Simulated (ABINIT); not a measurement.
Two runs on MgS (Niningerite).

It takes space group Fm-3m (No. 225, cubic). Conventional cell: a = 5.203 Å, b = 5.203 Å, c = 5.203 Å, α = 90.00°, β = 90.00°, γ = 90.00°. Nearest to Mg lie 6 S at 2.60 Å. Nearest to S lie 6 Mg at 2.60 Å. Farther neighbours and most contacts between anions are not listed.

```cif
data_structure
_symmetry_space_group_name_H-M 'P 1'
_symmetry_Int_Tables_number 1
_cell_length_a 3.6793
_cell_length_b 3.6793
_cell_length_c 3.6793
_cell_angle_alpha 60.000
_cell_angle_beta 60.000
_cell_angle_gamma 60.000
_cell_volume 35.22
loop_
_atom_site_label
_atom_site_type_symbol
_atom_site_fract_x
_atom_site_fract_y
_atom_site_fract_z
_atom_site_occupancy
Mg1 Mg 0.00000 0.00000 0.00000 1
S2 S 0.50000 0.50000 0.50000 1
```

The cell and positions come from the Crystallography Open Database and are kept as given unless a step says otherwise.

The first (ABINIT, G0W0 on LDA, norm-conserving files, 4×4×4 mesh, 50 bands, screening to 130.6 eV, Godby-Needs plasmon pole) moved the gap on the mesh from 2.56 eV to 4.29 eV.

What gap does the second give (ABINIT, evGW on LDA, norm-conserving files, 4×4×4 mesh, 50 bands, screening to 130.6 eV, Godby-Needs plasmon pole, carried to self-consistency)?

4.92 eV, that is +0.63 eV from the first. Updating W too weakens the screening and widens the gap further.

The 4×4×4 mesh is coarse for this cell, which bears on the long-range parts of exchange and screening.

In the updated screening the q = 0 part is built from Kohn-Sham bands under a rigid shift, the other q from the quasiparticle levels.

Wall times in the study that this comes from, which may hold more runs than are used here (ABINIT, LDA, MgS, 2 atoms, cutoff 38 Ha), all on 4 MPI ranks of Arm Neoverse V2, shared host:

| run | k-mesh | bands | screening cutoff | frequencies | runs | wall time |
| --- | --- | --- | --- | --- | --- | --- |
| SCF | 6×6×6 | – | – | – | 1 | 5.5 s |
| states at fixed density | 4×4×4 | 54 | – | – | 1 | 6.2 s |
| screening | 4×4×4 | 50 | 4.8 Ha | plasmon pole | 1 | 4.6 s |
| G0W0 self-energy | 4×4×4 | 50 | 4.8 Ha | plasmon pole | 1 | 2.8 s |
| screening, one cycle | 4×4×4 | 50 | 4.8 Ha | plasmon pole | 6 | 2.2 to 4.1 s each |
| evGW self-energy, one cycle | 4×4×4 | 50 | 4.8 Ha | plasmon pole | 3 | 32 to 33 s each |

Each time is that of one step. Some steps read the files of earlier runs, which need not all be listed here.

[Paths, hosts, dates, memory and timing lines, banners, echoed tables and standing remarks are left out of the program output.]

[Logs are printed without paths, hosts, clocks, repeated set-up lines and the standing remarks that a program may print on its own settings, such as how far it seeks lower states.]

[Runs of the session that timed out or met a known fault of the program may be left out.]

[Hosts, paths, dates, database ids (printed as entryN), source tags and the programs' standing remarks are cut or masked in the printed files.]

[G0W0 gaps are taken among the corrected bands and points alone; a level outside them can change the order at an edge.]

[Where the unnamed code stands beside ABINIT at settings called matched, ABINIT's density can come from a denser mesh and the files from another edition; pairs whose starting gaps differed by over 0.03 eV were left out, so agreement reads better than it is.]
